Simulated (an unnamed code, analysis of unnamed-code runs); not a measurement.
**SiC (F-43m): C_i (4-fold void), q = −3**

How does the lattice of SiC (F-43m) respond to C_i (4-fold void) at charge −3, and which states lie at the filling edge? The model is a cell of 54 host atoms with 1 C put in.

Main program and level: unnamed code; plane-wave PAW DFT, PBE; relaxation and single points of a defect supercell at fixed charge in a uniform background.

### 1. Set-up

The cell holds 55 atoms: 27 Si and 28 C. Its edges and angles: a = 9.290 Å, b = 9.290 Å, c = 9.290 Å, α = 60.0°, β = 60.0°, γ = 60.0°. It derives from SiC (space group F-43m). Nearest the centre at fractional (0.250, 0.917, 0.250): C55 at 0.00 Å, Si21 at 1.90 Å, Si19 at 1.90 Å, Si3 at 1.90 Å, Si33 at 1.90 Å, C20 at 2.19 Å, C4 at 2.19 Å, C2 at 2.19 Å. The cell carries charge −3.

The host's dielectric constants go in as inputs: 7.06 for the electrons alone, 10.43 with the ions, computed on the host (DFPT, PBEsol, on the r2SCAN cell), and a cell off the functional's own equilibrium shifts the ionic part.

The cell's shortest repeat is 9.3 Å.

The total moment is held at 1 μB.

### 2. Geometry, PBE

Each atom starts 0.05 Å or so off its site in a random direction: a symmetric start keeps its symmetry, and would miss off-centre moves and Jahn–Teller distortions. Forces are taken at the zone centre alone. The cell holds 3 electrons more than the neutral one, with a uniform background that keeps it neutral on the whole. The electron count is odd, so at least one spin is unpaired; this run locks the moment at 1 μB.

File qm3_M1.relax_smeared/input.yaml:

```yaml
crystal:
  lattice:
    - [0.0, 6.56908479, 6.56908479]
    - [6.56908479, 0.0, 6.56908479]
    - [6.56908479, 6.56908479, 0.0]
  atoms:
    - { symbol: Si, position: [0.0, 0.0, 0.0] }
    - { symbol: C, position: [0.08333333, 0.08333333, 0.08333333] }
    - { symbol: Si, position: [0.0, 0.0, 0.33333333] }
    - { symbol: C, position: [0.08333333, 0.08333333, 0.41666667] }
    - { symbol: Si, position: [0.0, 0.0, 0.66666667] }
    - { symbol: C, position: [0.08333333, 0.08333333, 0.75] }
    - { symbol: Si, position: [0.0, 0.33333333, 0.0] }
    - { symbol: C, position: [0.08333333, 0.41666667, 0.08333333] }
    - { symbol: Si, position: [0.0, 0.33333333, 0.33333333] }
    - { symbol: C, position: [0.08333333, 0.41666667, 0.41666667] }
    - { symbol: Si, position: [0.0, 0.33333333, 0.66666667] }
    - { symbol: C, position: [0.08333333, 0.41666667, 0.75] }
    - { symbol: Si, position: [0.0, 0.66666667, 0.0] }
    - { symbol: C, position: [0.08333333, 0.75, 0.08333333] }
    - { symbol: Si, position: [0.0, 0.66666667, 0.33333333] }
    - { symbol: C, position: [0.08333333, 0.75, 0.41666667] }
    - { symbol: Si, position: [0.0, 0.66666667, 0.66666667] }
    - { symbol: C, position: [0.08333333, 0.75, 0.75] }
    - { symbol: Si, position: [0.33333333, 0.0, 0.0] }
    - { symbol: C, position: [0.41666667, 0.08333333, 0.08333333] }
    - { symbol: Si, position: [0.33333333, 0.0, 0.33333333] }
    - { symbol: C, position: [0.41666667, 0.08333333, 0.41666667] }
    - { symbol: Si, position: [0.33333333, 0.0, 0.66666667] }
    - { symbol: C, position: [0.41666667, 0.08333333, 0.75] }
    - { symbol: Si, position: [0.33333333, 0.33333333, 0.0] }
    - { symbol: C, position: [0.41666667, 0.41666667, 0.08333333] }
    - { symbol: Si, position: [0.33333333, 0.33333333, 0.33333333] }
    - { symbol: C, position: [0.41666667, 0.41666667, 0.41666667] }
    - { symbol: Si, position: [0.33333333, 0.33333333, 0.66666667] }
    - { symbol: C, position: [0.41666667, 0.41666667, 0.75] }
    - { symbol: Si, position: [0.33333333, 0.66666667, 0.0] }
    - { symbol: C, position: [0.41666667, 0.75, 0.08333333] }
    - { symbol: Si, position: [0.33333333, 0.66666667, 0.33333333] }
    - { symbol: C, position: [0.41666667, 0.75, 0.41666667] }
    - { symbol: Si, position: [0.33333333, 0.66666667, 0.66666667] }
    - { symbol: C, position: [0.41666667, 0.75, 0.75] }
    - { symbol: Si, position: [0.66666667, 0.0, 0.0] }
    - { symbol: C, position: [0.75, 0.08333333, 0.08333333] }
    - { symbol: Si, position: [0.66666667, 0.0, 0.33333333] }
    - { symbol: C, position: [0.75, 0.08333333, 0.41666667] }
    - { symbol: Si, position: [0.66666667, 0.0, 0.66666667] }
    - { symbol: C, position: [0.75, 0.08333333, 0.75] }
    - { symbol: Si, position: [0.66666667, 0.33333333, 0.0] }
    - { symbol: C, position: [0.75, 0.41666667, 0.08333333] }
    - { symbol: Si, position: [0.66666667, 0.33333333, 0.33333333] }
    - { symbol: C, position: [0.75, 0.41666667, 0.41666667] }
    - { symbol: Si, position: [0.66666667, 0.33333333, 0.66666667] }
    - { symbol: C, position: [0.75, 0.41666667, 0.75] }
    - { symbol: Si, position: [0.66666667, 0.66666667, 0.0] }
    - { symbol: C, position: [0.75, 0.75, 0.08333333] }
    - { symbol: Si, position: [0.66666667, 0.66666667, 0.33333333] }
    - { symbol: C, position: [0.75, 0.75, 0.41666667] }
    - { symbol: Si, position: [0.66666667, 0.66666667, 0.66666667] }
    - { symbol: C, position: [0.75, 0.75, 0.75] }
    - { symbol: C, position: [0.25, 0.916667, 0.25] }
  host:
    repeats: [3, 3, 3]
    atoms:
      - { symbol: Si, position: [0.0, 0.0, 0.0] }
      - { symbol: C, position: [0.25, 0.25, 0.25] }
total_charge: -3
basis:
  ecutwfc: 420
  xc_grid: 2
hamiltonian:
  xc: pbe
  pseudopotentials: { kind: paw, paw: { folder: soft_1 } }
kpoints:
  mp_grid: { grid: [1, 1, 1] }
magnetization:
  spin_polarized: true
  initial_magnetization: 1
  spin_locking: { lock_magnetization: hard }
scf:
  occupations: { method: fermi_dirac, width: 0.01 }
  max_iter: 100
output:
  forces: true
  charged_corrections:
    epsilon: 7.06
    static_epsilon: 10.43
    defect_position: [0.25, 0.916667, 0.25]
relax:
  f_tol: 0.01
  max_steps: 80
  random_displacement: { amplitude: 0.05, seed: 3594 }
checkpoint:
  write: "../qm3_M1.relax_smeared.run"
  compress: false
  write_wavefunctions: true
  write_every: 100000
```

Command:

```bash
$ dft run input.yaml --threads 4 --pin off --max-ram 7536MiB --backend cpu --events-out ev --progress --plain --runs-dir out
```

Numbers of over 12 decimals in the logs are rounded to 6 here.

What it wrote:

```text
[... repeated set-up lines and file paths are left out, and long positions are rounded to six places ...]
Engine: dft, aarch64-unknown-linux-gnu
Pseudopotentials: kind: paw
Pseudopotential: Si, paw, valence charge 4, recommended cutoff 420 eV (normal), soft_1/Si.paw
Pseudopotential: C, paw, valence charge 4, recommended cutoff 420 eV (normal), soft_1/C.paw
Functional definition: PBE
  parameter kappa = 0.804
  parameter beta = 0.066725
  exchange = pbe_x(kappa = kappa, mu = beta*pi^2/3)
  correlation = pbe_c(beta = beta)
Crystal: 55 atoms, lattice volume = 566.950 Å³
Basis set: ecut = 420 eV, 11017 PW (Γ), exchange–correlation on 128×128×128 points (8 copies of the dense FFT grid, shifted against one another)
Bands: 167, of which v1, the nominal top of the filled ones, is band 112 counted from 1 (111 counted from 0)
Symmetry: 1 space group operations
k-points: 1
Non-local potential: Si, projectors of the file, l = 0: 2, l = 1: 2, l = 2: 1
Non-local potential: C, projectors of the file, l = 0: 2, l = 1: 2, l = 2: 1
PAW form: soft (Blöchl's): semilocal exchange-correlation on the pseudo side does not see the compensation charge
PAW one-centre angular grid: Si, 110 points (default); XC on 64 Gauss nodes
PAW one-centre angular grid: C, 110 points (default); XC on 64 Gauss nodes
Initial density: superposition of atomic densities (chi_scale 0.1, normalization cell)
Starting moments: Σ|m| = 1 μB on 55 of 55 sites
Initial wavefunctions: pseudopotential atomic-orbital guess
Functional: x = pbe(κ = 0.804, μ = 0.219515), c = pbe(β = 0.066725)
SCF iter   1: F=—  HF=-24196.319622 eV  |F-HF|=—  |Δ(HF+E_count)|=         —  Δρ=7.65e-2 (↑7.65e-2 ↓7.48e-2)  dr2=1.72e2  dr2_m=1.15e-1  M=1.000 μB ∫|m|=1.004 μB  β_m=0.30  ethr=3.10e-3  ⟨swp⟩=6.0  Hψ=1540  notcnv=0  defer=32
preconditioner: auto → Kerker (q_TF=auto, 2.335 Å⁻¹)  [metal: Δε(μ)=0.016 eV  Ē_g=12.478 eV  σ=0.010 eV  W_gap=0.38  n_scr=112 (ndim 8)  ℏωp=23.3 eV  f_vac=0.000  D(μ)=42.90/eV (n_scr^D=530)]
spin=Collinear: Kerker preconditioning applied to the charge; magnetization (m = ρ↑ − ρ↓) channel mixes plain (no charge-response kernel on spin).
SCF iter   2: F=—  HF=-24164.524498 eV  |F-HF|=—  |Δ(HF+E_count)|=    3.18e1  Δρ=4.70e-2 (↑4.70e-2 ↓4.66e-2)  dr2=6.55e1  dr2_m=5.05e-2  M=1.000 μB ∫|m|=1.008 μB  β_m=0.53  ethr=3.10e-3  ⟨swp⟩=3.0  Hψ=634  notcnv=0  defer=98
SCF iter   3: F=—  HF=-24146.458788 eV  |F-HF|=—  |Δ(HF+E_count)|=    1.81e1  Δρ=1.14e-2 (↑1.14e-2 ↓1.14e-2)  dr2=2.48e0  dr2_m=3.53e-3  M=1.000 μB ∫|m|=1.084 μB  β_m=0.76  ethr=3.10e-3  ⟨swp⟩=5.0  Hψ=508  notcnv=0  defer=98
SCF iter   4: F=—  HF=-24147.180184 eV  |F-HF|=—  |Δ(HF+E_count)|=   7.21e-1  Δρ=1.10e-2 (↑1.10e-2 ↓9.89e-3)  dr2=7.60e0  dr2_m=1.12e-2  M=1.000 μB ∫|m|=1.127 μB  β_m=0.55  ethr=1.11e-3  ⟨swp⟩=3.0  Hψ=632  notcnv=0  defer=98  recentre
SCF iter   5: F=—  HF=-24146.333221 eV  |F-HF|=—  |Δ(HF+E_count)|=   8.47e-1  Δρ=2.82e-3 (↑2.82e-3 ↓2.65e-3)  dr2=4.12e-1  dr2_m=7.03e-4  M=1.000 μB ∫|m|=1.152 μB  β_m=0.77  ethr=1.11e-3  ⟨swp⟩=3.0  Hψ=449  notcnv=0  defer=98
SCF iter   6: F=—  HF=-24146.320891 eV  |F-HF|=—  |Δ(HF+E_count)|=   1.23e-2  Δρ=5.04e-4 (↑4.79e-4 ↓5.04e-4)  dr2=5.40e-3  dr2_m=1.04e-4  M=1.000 μB ∫|m|=1.175 μB  β_m=0.89  ethr=1.85e-4  ⟨swp⟩=3.0  Hψ=349  notcnv=0  defer=98
SCF iter   7: F=—  HF=-24146.324983 eV  |F-HF|=—  |Δ(HF+E_count)|=   4.09e-3  Δρ=2.14e-4 (↑1.95e-4 ↓2.14e-4)  dr2=1.70e-3  dr2_m=2.65e-5  M=1.000 μB ∫|m|=1.181 μB  β_m=0.84  ethr=2.42e-6  ⟨swp⟩=2.5  Hψ=473  notcnv=0  defer=98
SCF iter   8: F=—  HF=-24146.325382 eV  |F-HF|=—  |Δ(HF+E_count)|=   3.99e-4  Δρ=9.68e-5 (↑7.91e-5 ↓9.68e-5)  dr2=2.62e-4  dr2_m=1.21e-5  M=1.000 μB ∫|m|=1.181 μB  β_m=0.82  ethr=7.63e-7  ⟨swp⟩=2.5  Hψ=520  notcnv=0  defer=98
SCF iter   9: F=—  HF=-24146.325373 eV  |F-HF|=—  |Δ(HF+E_count)|=   8.98e-6  Δρ=4.08e-5 (↑2.19e-5 ↓4.08e-5)  dr2=1.24e-5  dr2_m=3.54e-6  M=1.000 μB ∫|m|=1.181 μB  β_m=0.91  ethr=1.18e-7  ⟨swp⟩=2.0  Hψ=406  notcnv=0  defer=98
SCF iter  10: F=—  HF=-24146.325381 eV  |F-HF|=—  |Δ(HF+E_count)|=   8.53e-6  Δρ=3.42e-5 (↑1.24e-5 ↓3.42e-5)  dr2=1.13e-5  dr2_m=1.90e-6  M=1.000 μB ∫|m|=1.181 μB  β_m=0.96  ethr=1.12e-9  ⟨swp⟩=5.0  Hψ=1054  notcnv=0
SCF iter  11: F=—  HF=-24146.325385 eV  |F-HF|=—  |Δ(HF+E_count)|=   4.07e-6  Δρ=1.08e-5 (↑1.08e-5 ↓1.02e-5)  dr2=3.20e-6  dr2_m=4.30e-8  M=1.000 μB ∫|m|=1.180 μB  β_m=0.85  ethr=5.05e-9  ⟨swp⟩=2.5  Hψ=478  notcnv=0  defer=98
SCF iter  12: F=—  HF=-24146.325385 eV  |F-HF|=—  |Δ(HF+E_count)|=   2.87e-7  Δρ=9.36e-6 (↑2.79e-6 ↓9.36e-6)  dr2=9.35e-7  dr2_m=1.27e-7  M=1.000 μB ∫|m|=1.180 μB  β_m=0.90  ethr=1.12e-9  ⟨swp⟩=4.0  Hψ=956  notcnv=0
SCF iter  13: F=—  HF=-24146.325385 eV  |F-HF|=—  |Δ(HF+E_count)|=   1.83e-7  Δρ=2.68e-6 (↑1.73e-6 ↓2.68e-6)  dr2=1.03e-7  dr2_m=1.04e-8  M=1.000 μB ∫|m|=1.180 μB  β_m=0.86  ethr=4.19e-10  ⟨swp⟩=4.0  Hψ=841  notcnv=0
SCF iter  14: F=-24146.325385 eV  HF=-24146.325385 eV  |F-HF|=2.02e-9  |Δ(HF+E_count)|=   2.43e-9  Δρ=1.12e-6 (↑5.94e-7 ↓1.12e-6)  dr2=9.77e-9  dr2_m=2.68e-9  M=1.000 μB ∫|m|=1.180 μB  ethr=4.63e-11  ⟨swp⟩=3.0  Hψ=702  notcnv=0
SCF 1 converged in 14 iterations: F = -24146.325385 eV  dr2 = 9.77e-9
  greatest PAW one-centre occupation: 0.752 electrons in one spin orbital (limit 2), on the C atom at site 54 (counted from 0), in its partial waves of l = 0
relax step   1: F+E_penalty+E_count = -24146.32538530 eV  Δ(F+E_penalty+E_count) = +0.000e0 eV  max|allowed force component| = 3.284e0 eV/Å  Δτ_max = 0.0000 Å  (14 SCF iters, dr2 threshold 2.50e-6 eV, accepted)
[... the SCF cycles and remarks between the steps are left out from here to the last step ...]
relax step   2: F+E_penalty+E_count = -24148.54935454 eV  Δ(F+E_penalty+E_count) = -2.224e0 eV  max|allowed force component| = 2.327e0 eV/Å  Δτ_max = 0.0823 Å  (8 SCF iters, dr2 threshold 1.00e-4 eV, accepted)
relax step   3: F+E_penalty+E_count = -24149.58049822 eV  Δ(F+E_penalty+E_count) = -1.031e0 eV  max|allowed force component| = 1.330e0 eV/Å  Δτ_max = 0.2000 Å  (8 SCF iters, dr2 threshold 1.00e-4 eV, accepted)
relax step   4: F+E_penalty+E_count = -24149.79719255 eV  Δ(F+E_penalty+E_count) = -2.167e-1 eV  max|allowed force component| = 4.289e-1 eV/Å  Δτ_max = 0.1049 Å  (7 SCF iters, dr2 threshold 1.00e-4 eV, accepted)
relax step   5: F+E_penalty+E_count = -24149.82646400 eV  Δ(F+E_penalty+E_count) = -2.927e-2 eV  max|allowed force component| = 1.327e-1 eV/Å  Δτ_max = 0.0262 Å  (7 SCF iters, dr2 threshold 1.91e-5 eV, accepted)
[...]
relax step  12: F+E_penalty+E_count = -24150.35850616 eV  Δ(F+E_penalty+E_count) = -3.648e-2 eV  max|allowed force component| = 2.388e-1 eV/Å  Δτ_max = 0.0395 Å  (6 SCF iters, dr2 threshold 1.58e-5 eV, accepted)
relax step  13: F+E_penalty+E_count = -24150.36765350 eV  Δ(F+E_penalty+E_count) = -9.147e-3 eV  max|allowed force component| = 1.163e-1 eV/Å  Δτ_max = 0.0231 Å  (6 SCF iters, dr2 threshold 3.57e-6 eV, accepted)
relax step  14: F+E_penalty+E_count = -24150.37490751 eV  Δ(F+E_penalty+E_count) = -7.254e-3 eV  max|allowed force component| = 2.230e-1 eV/Å  Δτ_max = 0.0228 Å  (7 SCF iters, dr2 threshold 3.06e-6 eV, accepted)
relax step  15: F+E_penalty+E_count = -24150.39579652 eV  Δ(F+E_penalty+E_count) = -2.089e-2 eV  max|allowed force component| = 4.285e-1 eV/Å  Δτ_max = 0.0341 Å  (6 SCF iters, dr2 threshold 1.18e-5 eV, accepted)
relax step  16: F+E_penalty+E_count = -24150.51302071 eV  Δ(F+E_penalty+E_count) = -1.172e-1 eV  max|allowed force component| = 6.192e-1 eV/Å  Δτ_max = 0.0768 Å  (6 SCF iters, dr2 threshold 1.00e-4 eV, accepted)
relax step  17: F+E_penalty+E_count = -24150.71361666 eV  Δ(F+E_penalty+E_count) = -2.006e-1 eV  max|allowed force component| = 4.998e-1 eV/Å  Δτ_max = 0.1919 Å  (6 SCF iters, dr2 threshold 1.00e-4 eV, accepted)
relax step  18: F+E_penalty+E_count = -24150.76903246 eV  Δ(F+E_penalty+E_count) = -5.542e-2 eV  max|allowed force component| = 2.289e-1 eV/Å  Δτ_max = 0.0295 Å  (6 SCF iters, dr2 threshold 1.00e-4 eV, accepted)
relax step  19: F+E_penalty+E_count = -24150.77298580 eV  Δ(F+E_penalty+E_count) = -3.953e-3 eV  max|allowed force component| = 9.598e-2 eV/Å  Δτ_max = 0.0114 Å  (6 SCF iters, dr2 threshold 1.10e-5 eV, accepted)
relax step  20: F+E_penalty+E_count = -24150.77471236 eV  Δ(F+E_penalty+E_count) = -1.727e-3 eV  max|allowed force component| = 3.386e-2 eV/Å  Δτ_max = 0.0064 Å  (5 SCF iters, dr2 threshold 1.62e-6 eV, accepted)
relax step  21: F+E_penalty+E_count = -24150.77474002 eV  Δ(F+E_penalty+E_count) = -2.766e-5 eV  max|allowed force component| = 2.257e-2 eV/Å  Δτ_max = 0.0060 Å  (6 SCF iters, dr2 threshold 1.43e-7 eV, accepted)
relax step  22: F+E_penalty+E_count = -24150.77484008 eV  Δ(F+E_penalty+E_count) = -1.001e-4 eV  max|allowed force component| = 1.123e-2 eV/Å  Δτ_max = 0.0042 Å  (6 SCF iters, accepted)
SCF iter   1: F=—  HF=-24150.774486 eV  |F-HF|=—  |Δ(HF+E_count)|=         —  Δρ=4.67e-5 (↑4.67e-5 ↓4.44e-5)  dr2=5.37e-5  dr2_m=3.31e-7  M=1.000 μB ∫|m|=1.149 μB  β_m=0.30  ethr=1.56e-7  ⟨swp⟩=5.0  Hψ=787  notcnv=0  defer=99
SCF iter   2: F=—  HF=-24150.774885 eV  |F-HF|=—  |Δ(HF+E_count)|=   3.99e-4  Δρ=3.20e-5 (↑3.20e-5 ↓3.02e-5)  dr2=2.34e-5  dr2_m=1.78e-7  M=1.000 μB ∫|m|=1.149 μB  β_m=0.58  ethr=2.41e-8  ⟨swp⟩=2.0  Hψ=415  notcnv=0  defer=99
SCF iter   3: F=—  HF=-24150.774878 eV  |F-HF|=—  |Δ(HF+E_count)|=   6.44e-6  Δρ=6.82e-6 (↑6.82e-6 ↓6.64e-6)  dr2=9.72e-7  dr2_m=1.05e-8  M=1.000 μB ∫|m|=1.149 μB  β_m=0.58  ethr=1.05e-8  ⟨swp⟩=2.0  Hψ=456  notcnv=0  defer=99
SCF iter   4: F=—  HF=-24150.774878 eV  |F-HF|=—  |Δ(HF+E_count)|=   1.10e-7  Δρ=2.73e-6 (↑2.73e-6 ↓2.39e-6)  dr2=1.00e-7  dr2_m=2.71e-9  M=1.000 μB ∫|m|=1.149 μB  β_m=0.75  ethr=4.36e-10  ⟨swp⟩=2.0  Hψ=458  notcnv=0  defer=99
SCF iter   5: F=-24150.774878 eV  HF=-24150.774878 eV  |F-HF|=9.88e-9  |Δ(HF+E_count)|=   1.69e-8  Δρ=7.49e-7 (↑6.86e-7 ↓7.49e-7)  dr2=1.78e-8  dr2_m=2.21e-10  M=1.000 μB ∫|m|=1.149 μB  ethr=4.48e-11  ⟨swp⟩=4.0  Hψ=957  notcnv=0
SCF 23 converged in 5 iterations: F = -24150.774878 eV  dr2 = 1.78e-8
relax step  23: F+E_penalty+E_count = -24150.77487800 eV  Δ(F+E_penalty+E_count) = -3.791e-5 eV  max|allowed force component| = 2.300e-3 eV/Å  Δτ_max = 0.0011 Å  (5 SCF iters, accepted)
NSCF: frozen V_eff on 1 k-points
the band table was solved once a step of the walk had ended and its energy, with any forces and stress, was formed, with the checks that follow a solve (1745 applications of the Hamiltonian). They found nothing against the state; [...]
SCF converged after 5 iterations
Magnetization: 1.0000 μB (112.0000 up, 111.0000 down)
Absolute magnetization: 1.1534 μB (∫|ρ↑−ρ↓|, with the PAW one-centre terms)
Spin contamination: 0.0035 ħ² per cell (⟨S²⟩ above its minimum at these occupations)
Per-site moments (μB) at R_I (Å): [(0.00290063, 0.781662), (0.00136033, 0.782254), (0.00326022, 0.784291), [... 52 left out ...]
Free energy (F): -24150.774878 eV
Harris-Foulkes:  -24150.774878 eV  (|F-HF|=9.88e-9)
Internal energy: -24150.774878 eV  (E = F + TS)
E sigma→0 (E₀):  -24150.774878 eV
Fermi energy:    11.727215 (↑ 11.758242, ↓ 11.549697) eV
--- Per-component energies (eV) ---
  E_band       = 841.576473
  E_kinetic    = 3786.777263
  E_local      = -2772.665993  (includes V_loc(G=0)·N_el)
  E_nonlocal   = 1239.788810
  E_hartree    = 946.121046
  E_xc         = -2932.832410
  E_vxc        = -3036.023629  (∫ρ·V_xc dr)
  E_paw        = -16621.172815  (= ΣΔE_a)
  E_vpaw       = -268.545017  (= ΣTr[D̂ρ^β])
  E_aug_tail   = 0.001432  (compensation charges beyond the density's cutoff)
  E_ewald      = -7796.792210
  E_smearing   = -0.000000  (= −TS)
  E_closure    = 0.000000  (closes the sum)
  E_deformation_potential = -54.039612  (in the stress; not in F)
  Σ components = -24150.774878   (vs F -24150.774878, Δ=0.00e0)
--- Forces (eV/Å), atoms counted from 1 ---
  atom   1  Si     0.00038467     0.00043392    -0.00003701
  atom   2  C     -0.00032713     0.00020332    -0.00019447
  atom   3  Si    -0.00059612    -0.00005293    -0.00022249
  atom   4  C      0.00094488     0.00019971    -0.00033193
  [... 14 atoms left out ...]
  atom  19  Si    -0.00013263    -0.00045689    -0.00020113
  atom  20  C     -0.00045813     0.00026445     0.00067556
  atom  21  Si    -0.00053131    -0.00026741    -0.00029590
  [... 10 atoms left out ...]
  atom  32  C      0.00179760     0.00073506    -0.00096710
  atom  33  Si     0.00209006    -0.00055531     0.00203601
  atom  34  C     -0.00056051    -0.00109550    -0.00038262
  [... 20 atoms left out ...]
  atom  55  C     -0.00013321     0.00230043    -0.00014413
  max |Σ_I F_I| component: 2.84e-5 eV/Å
--- Charged-cell corrections in eV (Makov–Payne, q = -3.000 e, ε = 10.430) ---
  F (periodic)     = -24150.774878  (uncorrected; the corrections below are reported, never added to it)
  E_corr1          = +2.168061  (monopole, q²α_M/2εL)
  F Makov-Payne    = -24148.606817  (F + E_corr1; no measured alignment; for a localised charge, not one spread in a band: unchecked)
  no potential alignment in this run, which stands beside a crystal: run the host's input off dft write-host-input, and read the two finished runs by dft place-levels (neither reads a slab, a wire or a sheet, whose cell leaves a vacuum)
--- Band table (eV) ---
  k-point 0 ↑: bands = ["-6.1071", "-4.8931", "-4.0981", "-3.9695", [... 159 left out ...] "18.2925", "18.3408", "18.3857", "18.4353"]
  k-point 0 ↓: bands = ["-6.0798", "-4.8741", "-4.0407", "-3.9427", [... 159 left out ...] "18.3281", "18.3803", "18.4165", "18.4542"]
--- Relaxed structure (23 steps of the walk, 23 accepted, 0 SCFs on fresh bases) ---
  F+E_penalty+E_count = -24150.77487800 eV   max|allowed force component| = 2.300e-3 eV/Å
  atoms:
    - { symbol: Si, position: [0.003305, -0.001152, 0.002995] }
    - { symbol: C, position: [0.090433, 0.074454, 0.090134] }
    - { symbol: Si, position: [0.030719, -0.020673, 0.340702] }
    - { symbol: C, position: [0.077746, 0.097611, 0.422218] }
    [... 14 atoms left out ...]
    - { symbol: Si, position: [0.340926, -0.020430, 0.030004] }
    - { symbol: C, position: [0.422571, 0.097401, 0.077422] }
    - { symbol: Si, position: [0.330902, 0.019400, 0.330537] }
    [... 10 atoms left out ...]
    - { symbol: C, position: [0.428669, 0.736334, 0.057867] }
    - { symbol: Si, position: [0.305575, 0.648388, 0.305228] }
    - { symbol: C, position: [0.414496, 0.778812, 0.414320] }
    [... 20 atoms left out ...]
    - { symbol: C, position: [0.305477, 0.838105, 0.306105] }
```

It took 2 min on 4 threads of Arm Neoverse V1, shared host; peak memory 0.89 GiB; 7.5 min of CPU time.

[end of part 1 of 3]

[Logs are printed without paths, hosts, clocks, repeated set-up lines and the standing remarks that a program may print on its own settings, such as how far it seeks lower states.]

[Hosts, paths, dates, database ids (printed as entryN), source tags and the programs' standing remarks are cut or masked in the printed files.]

[A defect's name tells the site on which it was built; relaxed atoms can leave that site.]

[For some hosts the program warned that the k-mesh of the response run may be too coarse for force constants and the static dielectric constant; such warnings are not shown here.]
